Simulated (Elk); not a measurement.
**SrCl2: what the settings do to the optical spectrum**

Aim: to see which settings the spectrum of SrCl2 depends on, and what each costs.

Program: Elk 11.2.3 (patched build). Level of theory: DFT, PBE, all-electron APW+lo, Dirac cores, scalar-relativistic bands, independent-particle optical response without local fields. Results are calculated unless marked as measured.

### 1. The structure

The structure is cubic, space group Fm-3m (No. 225). Conventional cell: a = 6.977 Å, b = 6.977 Å, c = 6.977 Å, α = 90.00°, β = 90.00°, γ = 90.00°. Nearest to Sr lie 8 Cl at 3.02 Å. Nearest to Cl lie 4 Sr at 3.02 Å. Farther neighbours and most contacts between anions are not listed.

### 2. Ground state

First the ground state: is it a metal or has it a gap?

This step: DFT, PBE, all-electron APW+lo, Dirac cores, scalar-relativistic bands, ground state (Elk 11.2.3 (patched build)).

Input file elk.in:

```
tasks
  0
  120

xctype
  20

nempty
  14

lorbcnd
  .true.

rgkmax
  7.0

swidth
  0.0018375

maxscl
  100

epsengy
  1e-05

sppath
  './'

avec
  0.0000000000 6.5920261268 6.5920261268
  6.5920261268 0.0000000000 6.5920261268
  6.5920261268 6.5920261268 0.0000000000

atoms
  2
  'Sr.in'
  1
  0.0000000000 0.0000000000 0.0000000000   0.000 0.000 0.000
  'Cl.in'
  2
  0.7500000000 0.7500000000 0.7500000000   0.000 0.000 0.000
  0.2500000000 0.2500000000 0.2500000000   0.000 0.000 0.000

ngridk
  5 5 5

vkloff
  0.0500 0.1500 0.2500
```

Run with:

```
OMP_NUM_THREADS=2 elk
```

Numbers of over 12 decimals in the logs are rounded to 6 here.

The log of the run:

```text
┌─────────────────────────┐
│ Elk code version 11.2.3 │
└─────────────────────────┘

All units are atomic (Hartree, Bohr, etc.)

┌─────────────────────────────────────────────────┐
│ Ground-state run starting from atomic densities │
└─────────────────────────────────────────────────┘

Lattice vectors :
   0.000000000       6.592026127       6.592026127
   6.592026127       0.000000000       6.592026127
   6.592026127       6.592026127       0.000000000

Reciprocal lattice vectors :
 -0.4765746666      0.4765746666      0.4765746666
[...]
valence                     :    24.00000000
 interstitial                :    4.667996581
 muffin-tins (core leakage)
  species : 1 (Sr)
[...]
species : 2 (Cl)
   atom 1                    :    15.70572071     (  0.1521997702E-04)
   atom 2                    :    15.70572071     (  0.1521997702E-04)
 total in muffin-tins        :    67.33200342
 total calculated charge     :    71.99997448
 total charge                :    72.00000000
 error                       :   0.2551789062E-04

┌──────────────────────────────┐
│ Self-consistent loop stopped │
└──────────────────────────────┘

Wrote STATE.OUT
[key lines of the parts left out:]
total energy                :     -4103.1228494857
```

It took 65 s on 2 threads of Arm Neoverse V2, shared host; peak memory 0.14 GiB; 2.1 min of CPU time.

This step gave:

- total energy: -4103 Ha
- Fermi energy: 2.070 eV
- DOS at the Fermi level: 1.98e-9 states/eV/cell
- gap on the k-mesh: 5.459 eV
- direct gap on the mesh: 5.736 eV

There is a gap, 5.46 eV on this mesh (points off the mesh can give less), so no carriers' term is needed.

### 3. Independent particles

With the density converged, the vertical transitions are summed over the zone.

This step: DFT, PBE, all-electron APW+lo, Dirac cores, scalar-relativistic bands, independent-particle optical response without local fields (Elk 11.2.3 (patched build)).

Changes to elk.in since step 2:

```diff
@@ -1,4 +1,6 @@
 tasks
-  0
-  120
+  121
+
+optcomp
+  1 1
 
@@ -17,9 +19,7 @@
 swidth
-  0.0018375
+  0.0036749
 
-maxscl
-  100
-
-epsengy
-  1e-05
+wplot
+  400 100 0
+  0.0 0.55124
```

Run with:

```
OMP_NUM_THREADS=2 elk
```

The log of the run:

```text
┌─────────────────────────────────┐
│ Elk code version 11.2.3 started │
└─────────────────────────────────┘

Info(readinput): the functional depends on the density's gradient
 muffin-tin radial points multiplied by    2.00000
 (not where nrmtscf is given)

┌────────────────────┐
│ Current task : 121 │
└────────────────────┘

Info(dielectric):
 dielectric tensor written to EPSILON_ij.OUT
 optical conductivity written to SIGMA_ij.OUT
 for components
  i = 1, j = 1

┌──────────────────┐
│ Elk code stopped │
└──────────────────┘
```

Run time: 0.96 s. Hardware: 2 threads; peak memory 0.04 GiB; 2 s of CPU time.

This step gave:

* electronic dielectric constant ε∞, mean over x, y and z (by symmetry where fewer were run): 3.063

The Im ε, E ∥ x has structure finer than the step of the table below, so its rows give means over 0.5 eV, whole bins alone (the curve runs from 0 to 15.0 eV). Peaks (eV: height): 7.61: 7.67, 8.25: 6.25, 9.71: 4.24, 12.15: 2.39.

Sum at mesh points, not converged in k; values under the direct gap are tails of Lorentzian lines. Im ε, E ∥ x against photon energy; means over each step:

photon energy (eV), Im ε, E ∥ x and a bar:
```
      0.5       0.00 
      1.0       0.00 
      1.5       0.01 
      2.0       0.01 
      2.5       0.01 
      3.0       0.02 
      3.5       0.03 
      4.0       0.03 
      4.5       0.05 
      5.0       0.07 
      5.5       0.18 #
      6.0       0.43 ##
      6.5       1.67 ########
      7.0       2.40 ###########
      7.5       6.27 ##############################
      8.0       6.23 ##############################
      8.5       5.03 ########################
      9.0       3.09 ###############
      9.5       3.57 #################
     10.0       3.58 #################
     10.5       2.23 ###########
     11.0       1.85 #########
     11.5       1.75 ########
     12.0       2.08 ##########
     12.5       1.87 #########
     13.0       2.07 ##########
     13.5       1.48 #######
     14.0       1.37 #######
     14.5       1.54 #######
```

### 4. RPA with local fields

Local fields let the induced charge screen the field inside the cell, which as a rule lowers ε, most along directions where the density is uneven.

This step: DFT, PBE, all-electron APW+lo, Dirac cores, scalar-relativistic bands, RPA, optical limit (Elk 11.2.3 (patched build)).

Changes to elk.in since step 3:

```diff
@@ -1,3 +1,9 @@
 tasks
-  121
+  320
+
+fxctype
+  1
+
+gmaxrf
+  2
```

Run with:

```
OMP_NUM_THREADS=2 elk
```

The log of the run:

```text
┌─────────────────────────────────┐
│ Elk code version 11.2.3 started │
└─────────────────────────────────┘

Info(readinput): the functional depends on the density's gradient
 muffin-tin radial points multiplied by    2.00000
 (not where nrmtscf is given)

┌────────────────────┐
│ Current task : 320 │
└────────────────────┘

Info(tddftlr):
 Dielectric tensor written to EPSILON_TDDFT_ij.OUT
 Inverse written to EPSINV_TDDFT_ij.OUT
 Macroscopic part written to EPSM_TDDFT_ij.OUT
 for components
  i = 1, j = 1

 Faraday angle parameters Δδ and Δβ written to FARADAY.OUT
 MOKE Kerr angle written to KERR_TDDFT.OUT
 Magnetic linear dichroism (MLD) spectrum written to MLD.OUT

 Note that the q-vector is zero and therefore the head of the
 tensor is a 3 × 3 matrix and the wings are 3 × ngrf matrices

┌──────────────────┐
│ Elk code stopped │
└──────────────────┘
```

The job ended after 1.9 min (2 threads; peak memory 0.14 GiB).

This step gave:

```
electronic dielectric constant ε∞, mean over x, y and z (by symmetry where fewer were run) : 2.658
```

The runs together. The Im ε by photon energy; read off at these points:

```tsv
photon energy (eV)	base run	RPA with local fields
0.00	0	-
0.50	0.00243	0.00185
1.00	0.00496	0.00379
1.50	0.00774	0.00590
2.00	0.0109	0.00831
2.50	0.0147	0.0112
3.00	0.0195	0.0148
3.50	0.0257	0.0196
4.00	0.0346	0.0263
4.50	0.0482	0.0367
5.00	0.0725	0.0558
5.50	0.145	0.117
6.00	0.347	0.285
6.50	2.28	1.91
7.00	2.27	1.61
7.50	6.39	4.07
7.61	7.65	4.88
7.80	7.56	5.53
8.00	5.63	4.28
8.25	6.25	4.81
8.50	4.98	3.75
8.59	5.30	4.33
9.00	2.94	2.52
9.50	3.44	2.54
9.71	4.24	2.91
10.00	3.39	2.86
10.50	2.16	2.11
11.00	1.95	1.45
11.50	1.70	1.30
12.00	1.99	1.28
12.50	1.97	1.25
13.00	2.30	1.47
13.50	1.48	1.31
14.00	1.40	0.923
14.50	1.65	0.964
```

ε∞ goes from 3.06 to 2.66, at 2.7 times the base run's time with the bands' step included (this step alone took 1.9 min, against 0.96 s).

### 5. ALDA kernel

ALDA on top of RPA lets exchange and correlation respond too.

This step: DFT, PBE, all-electron APW+lo, Dirac cores, scalar-relativistic bands, linear-response TDDFT with the ALDA kernel, optical limit (Elk 11.2.3 (patched build)).

Changes to elk.in since step 4:

```diff
@@ -4,3 +4,3 @@
 fxctype
-  1
+  3
```

Run with:

```
OMP_NUM_THREADS=2 elk
```

The log of the run:

```text
┌─────────────────────────────────┐
│ Elk code version 11.2.3 started │
└─────────────────────────────────┘

Info(readinput): the functional depends on the density's gradient
 muffin-tin radial points multiplied by    2.00000
 (not where nrmtscf is given)

┌────────────────────┐
│ Current task : 320 │
└────────────────────┘

Info(tddftlr):
 Dielectric tensor written to EPSILON_TDDFT_ij.OUT
 Inverse written to EPSINV_TDDFT_ij.OUT
 Macroscopic part written to EPSM_TDDFT_ij.OUT
 for components
  i = 1, j = 1

 Faraday angle parameters Δδ and Δβ written to FARADAY.OUT
 MOKE Kerr angle written to KERR_TDDFT.OUT
 Magnetic linear dichroism (MLD) spectrum written to MLD.OUT

 Note that the q-vector is zero and therefore the head of the
 tensor is a 3 × 3 matrix and the wings are 3 × ngrf matrices

┌──────────────────┐
│ Elk code stopped │
└──────────────────┘
```

Run time: 1.8 min. Hardware: 2 threads; peak memory 0.15 GiB.

This step gave:

| Item | Value |
| --- | --- |
| electronic dielectric constant ε∞, mean over x, y and z (by symmetry where fewer were run) | 2.786 |

The Im ε has structure finer than the step of the table below, so its rows give means over 0.5 eV, whole bins alone (the curve runs from 0.0375 to 15.0 eV). Peaks (eV: height): RPA with local fields 6.53: 2.02, 7.80: 5.53, 8.29: 4.88, 8.66: 4.57, 9.86: 3.09; ALDA kernel 6.53: 2.51, 7.80: 6.11, 8.25: 5.15, 8.62: 4.50, 9.82: 3.24.

The runs together. Im ε against photon energy; means over each step:

```tsv
photon energy (eV)	RPA with local fields	ALDA kernel
0.5	0.00185	0.00208
1.0	0.00379	0.00426
1.5	0.00591	0.00665
2.0	0.00833	0.00939
2.5	0.0112	0.0127
3.0	0.0149	0.0169
3.5	0.0197	0.0224
4.0	0.0265	0.0304
4.5	0.0371	0.0429
5.0	0.0570	0.0669
5.5	0.149	0.182
6.0	0.360	0.447
6.5	1.36	1.70
7.0	1.68	2.17
7.5	4.11	5.14
8.0	4.61	5.02
8.5	4.17	4.17
9.0	2.65	2.65
9.5	2.55	2.78
10.0	2.92	2.97
10.5	2.19	1.96
11.0	1.52	1.47
11.5	1.37	1.37
12.0	1.40	1.49
12.5	1.24	1.33
13.0	1.41	1.57
13.5	1.25	1.26
14.0	0.926	0.959
14.5	0.956	1.04
```

Against “RPA with local fields”: ε∞ goes from 2.66 to 2.79, at about the same cost with the bands' step included (this step alone took 1.8 min, against 1.9 min).

### 6. RPA-bootstrap kernel with scissors of 1.5 eV

The RPA-bootstrap kernel takes its long-range strength once from the RPA dielectric constant, with no iteration.

This step: DFT, PBE, all-electron APW+lo, Dirac cores, scalar-relativistic bands, linear-response TDDFT with the rbo kernel, optical limit (Elk 11.2.3 (patched build)).

Changes to elk.in since step 5:

```diff
@@ -4,3 +4,3 @@
 fxctype
-  3
+  212
 
@@ -31,2 +31,5 @@
 
+scissor
+  0.055124
+
 sppath
```

Run with:

```
OMP_NUM_THREADS=2 elk
```

The log of the run:

```text
┌─────────────────────────────────┐
│ Elk code version 11.2.3 started │
└─────────────────────────────────┘

Info(readinput): the functional depends on the density's gradient
 muffin-tin radial points multiplied by    2.00000
 (not where nrmtscf is given)

┌────────────────────┐
│ Current task : 320 │
└────────────────────┘

Error(genvfxc): fxctype not defined : 212 0 0
```

Wall time 1.8 min (2 threads); peak memory 0.09 GiB.

The run ended with an error.

The program's message: “Error(genvfxc): fxctype not defined : 212 0 0”

### 7. A changed input

In this try the input is made faulty on purpose, to show what that does.

This step: DFT, PBE, all-electron APW+lo, Dirac cores, scalar-relativistic bands, independent-particle optical response without local fields (Elk 11.2.3 (patched build)).

Changes to elk.in since step 6:

```diff
@@ -1,9 +1,3 @@
 tasks
-  320
-
-fxctype
-  212
-
-gmaxrf
-  2
+  121
 
@@ -25,3 +19,3 @@
 swidth
-  0.0036749
+  0.0734986
 
@@ -30,5 +24,2 @@
   0.0 0.55124
-
-scissor
-  0.055124
```

Run with:

```
OMP_NUM_THREADS=2 elk
```

The log of the run:

```text
┌─────────────────────────────────┐
│ Elk code version 11.2.3 started │
└─────────────────────────────────┘

Info(readinput): the functional depends on the density's gradient
 muffin-tin radial points multiplied by    2.00000
 (not where nrmtscf is given)

Info(elk): several copies of Elk may be running in this path
(this could be intentional, or result from a previous crash,
 or arise from an incorrect MPI compilation)

┌────────────────────┐
│ Current task : 121 │
└────────────────────┘

Info(dielectric):
 dielectric tensor written to EPSILON_ij.OUT
 optical conductivity written to SIGMA_ij.OUT
 for components
  i = 1, j = 1

┌──────────────────┐
│ Elk code stopped │
└──────────────────┘
```

The job ended after 0.96 s (2 threads; peak memory 0.04 GiB).

The run finished. A setting was moved off its sound value on purpose, so it serves as a test and not as the result.

The fault put into the input: a broadening of electronvolts.

The cure is to go back to the base run's input.

ε∞ goes from 3.06 to 2.97, at about the same cost with the bands' step included (this step alone took 0.96 s, against 0.96 s). The lines are 2 eV wide here and 0.1 eV there, which moves peaks by itself.

The Im ε has structure finer than the step of the table below, so its rows give means over 0.5 eV, whole bins alone (the curve runs from 0 to 15.0 eV). Peaks (eV: height): sound run 7.61: 7.67, 8.25: 6.25, 9.71: 4.24, 12.15: 2.39; this run 8.51: 2.52.

The runs together. The Im ε by photon energy; means over each step:

```tsv
photon energy (eV)	sound run	this run
0.5	0.00243	0.0432
1.0	0.00497	0.0882
1.5	0.00775	0.136
2.0	0.0109	0.190
2.5	0.0147	0.252
3.0	0.0195	0.324
3.5	0.0258	0.413
4.0	0.0348	0.524
4.5	0.0486	0.665
5.0	0.0738	0.846
5.5	0.178	1.08
6.0	0.428	1.36
6.5	1.67	1.68
7.0	2.40	2.00
7.5	6.27	2.28
8.0	6.23	2.45
8.5	5.03	2.51
9.0	3.09	2.48
9.5	3.57	2.39
10.0	3.58	2.26
10.5	2.23	2.12
11.0	1.85	1.98
11.5	1.75	1.86
12.0	2.08	1.76
12.5	1.87	1.67
13.0	2.07	1.58
13.5	1.48	1.49
14.0	1.37	1.40
14.5	1.54	1.31
```

### 8. Ground state for the next step

The same ground state, with the settings of the next step.

This step: DFT, PBE, all-electron APW+lo, Dirac cores, scalar-relativistic bands, ground state (Elk 11.2.3 (patched build)).

Changes to elk.in since step 7:

```diff
@@ -1,6 +1,4 @@
 tasks
-  121
-
-optcomp
-  1 1
+  1
+  120
 
@@ -10,3 +8,3 @@
 nempty
-  14
+  24
 
@@ -19,7 +17,9 @@
 swidth
-  0.0734986
+  0.0018375
 
-wplot
-  400 100 0
-  0.0 0.55124
+maxscl
+  100
+
+epsengy
+  1e-05
```

Run with:

```
OMP_NUM_THREADS=2 elk
```

The log of the run:

```text
      :     -454.05839710330
 electron-nuclear            :     -8999.1149411372
 Hartree                     :      1308.5581367505
 Madelung                    :     -4949.7637765808
 xc potential                :     -210.11133437405
 exchange                    :     -158.49685824072
 correlation                 :     -3.225242
 electron entropic           :    -0.41731692646092E-11
 total energy                :     -4103.1228494977

Density of states at Fermi energy :   0.5400923569E-07
 (states/Hartree/unit cell)

[...]
valence                     :    24.00000000
 interstitial                :    4.667996580
 muffin-tins (core leakage)
  species : 1 (Sr)
[...]
species : 2 (Cl)
   atom 1                    :    15.70572071     (  0.1521997716E-04)
   atom 2                    :    15.70572071     (  0.1521997716E-04)
 total in muffin-tins        :    67.33200342
 total calculated charge     :    71.99997448
 total charge                :    72.00000000
 error                       :   0.2551789011E-04

┌──────────────────────────────┐
│ Self-consistent loop stopped │
└──────────────────────────────┘

Wrote STATE.OUT
[key lines of the parts left out:]
total energy                :     -4103.1228494979
```

Elapsed: 21 s, on 2 threads; peak memory 0.21 GiB; 41 s of CPU time.

### 9. More empty states

Transitions reach only as high as the empty bands summed, and the bands left out also lower the static response.

This step: DFT, PBE, all-electron APW+lo, Dirac cores, scalar-relativistic bands, independent-particle optical response without local fields (Elk 11.2.3 (patched build)).

Changes to elk.in since step 8:

```diff
@@ -1,4 +1,6 @@
 tasks
-  1
-  120
+  121
+
+optcomp
+  1 1
 
@@ -17,9 +19,7 @@
 swidth
-  0.0018375
+  0.0036749
 
-maxscl
-  100
-
-epsengy
-  1e-05
+wplot
+  400 100 0
+  0.0 1.46997
```

Run with:

```
OMP_NUM_THREADS=2 elk
```

The log of the run:

```text
┌─────────────────────────────────┐
│ Elk code version 11.2.3 started │
└─────────────────────────────────┘

Info(readinput): the functional depends on the density's gradient
 muffin-tin radial points multiplied by    2.00000
 (not where nrmtscf is given)

┌────────────────────┐
│ Current task : 121 │
└────────────────────┘

Info(dielectric):
 dielectric tensor written to EPSILON_ij.OUT
 optical conductivity written to SIGMA_ij.OUT
 for components
  i = 1, j = 1

┌──────────────────┐
│ Elk code stopped │
└──────────────────┘
```

The job ended after 1.7 s (2 threads; peak memory 0.04 GiB).

Numbers from this step:

| Item | Value |
| --- | --- |
| electronic dielectric constant ε∞, mean over x, y and z (by symmetry where fewer were run) | 3.066 |
| centre of weight of the strongest loss peak in the window | 25.71 eV |

The Im ε has structure finer than the step of the table below, so its rows give means over 0.5 eV, whole bins alone (the curve runs from 0 to 15.0 eV). Peaks (eV: height): base run 7.61: 7.67, 8.25: 6.25, 9.71: 4.24, 12.15: 2.39; more empty states 7.61: 7.60, 9.71: 4.23.

The runs together. The Im ε by photon energy; means over each step:

```tsv
photon energy (eV)	base run	more empty states
0.5	0.00243	0.00243
1.0	0.00497	0.00497
1.5	0.00775	0.00775
2.0	0.0109	0.0109
2.5	0.0147	0.0147
3.0	0.0195	0.0195
3.5	0.0258	0.0258
4.0	0.0348	0.0348
4.5	0.0486	0.0486
5.0	0.0738	0.0740
5.5	0.178	0.180
6.0	0.428	0.432
6.5	1.67	1.66
7.0	2.40	2.42
7.5	6.27	6.25
8.0	6.23	6.23
8.5	5.03	5.01
9.0	3.09	3.11
9.5	3.57	3.57
10.0	3.58	3.58
10.5	2.23	2.23
11.0	1.85	1.85
11.5	1.75	1.76
12.0	2.08	2.07
12.5	1.87	1.88
13.0	2.07	2.07
13.5	1.48	1.48
14.0	1.37	1.37
14.5	1.54	1.54
```

ε∞ hardly moves (3.063 to 3.066), in 34 % of the base run's time with the bands' step included (this step alone took 1.7 s, against 0.96 s). Some of the saving comes from restarting its ground state from the converged density.

### 10. Cost and result

Missteps, static runs and runs along another axis are left out of this table.

Times include the step that made the bands; memory is that of the last step alone.

Times are for 2 threads of Arm Neoverse V2, shared host. The series side by side:

```tsv
no.	run	electronic dielectric constant ε∞, mean over x, y and z (by symmetry where fewer were run)	time	memory (GiB)
1	independent particles	3.063	66 s	0.04
2	RPA with local fields	2.658	2.9 min	0.14
3	ALDA kernel	2.786	2.9 min	0.15
4	more empty states	3.066	23 s	0.04
```

### 11. Summary of results

```yaml
electronic_dielectric_constant_eps_infinity_mean_over_x_y_and_z_by_symmetry_where_fewer_were_run_independent_particles: 3.06
```

ε∞, missteps apart, moves most in “RPA with local fields” (-13 %) and “ALDA kernel, local fields included” (-9 %). It changes by under 1 % in “more empty states”. On the mesh the gap is 5.46 eV and the least direct gap 5.74 eV, so on this mesh the band edges lie at different points. Across the runs of step 10 the electronic dielectric constant ε∞, mean over x, y and z (by symmetry where fewer were run) runs from 2.66 (RPA with local fields) to 3.07 (more empty states), while the wall time spans a factor of 7.8. In the base spectrum excitons and phonon-assisted transitions are missing, and so are local fields; PBE gaps are as a rule too small, which pulls the onset down and ε∞ up. In the base run the sum runs over mesh points 0.31 Å⁻¹ apart with no interpolation, so peaks are partly noise of the mesh and static values carry its error. The mesh is shifted off Γ, so gaps read from it can miss the band edges. Besides steps told in other documents, this task had 1 step that the program refused or didn't finish; those not told in a step above aren't shown.

[Machine, clock and banner lines and Python warnings are left out of the logs.]

[Logs are printed without paths, hosts, clocks, repeated set-up lines and the standing remarks that a program may print on its own settings, such as how far it seeks lower states.]

[Hosts, paths, dates, database ids (printed as entryN), source tags and the programs' standing remarks are cut or masked in the printed files.]
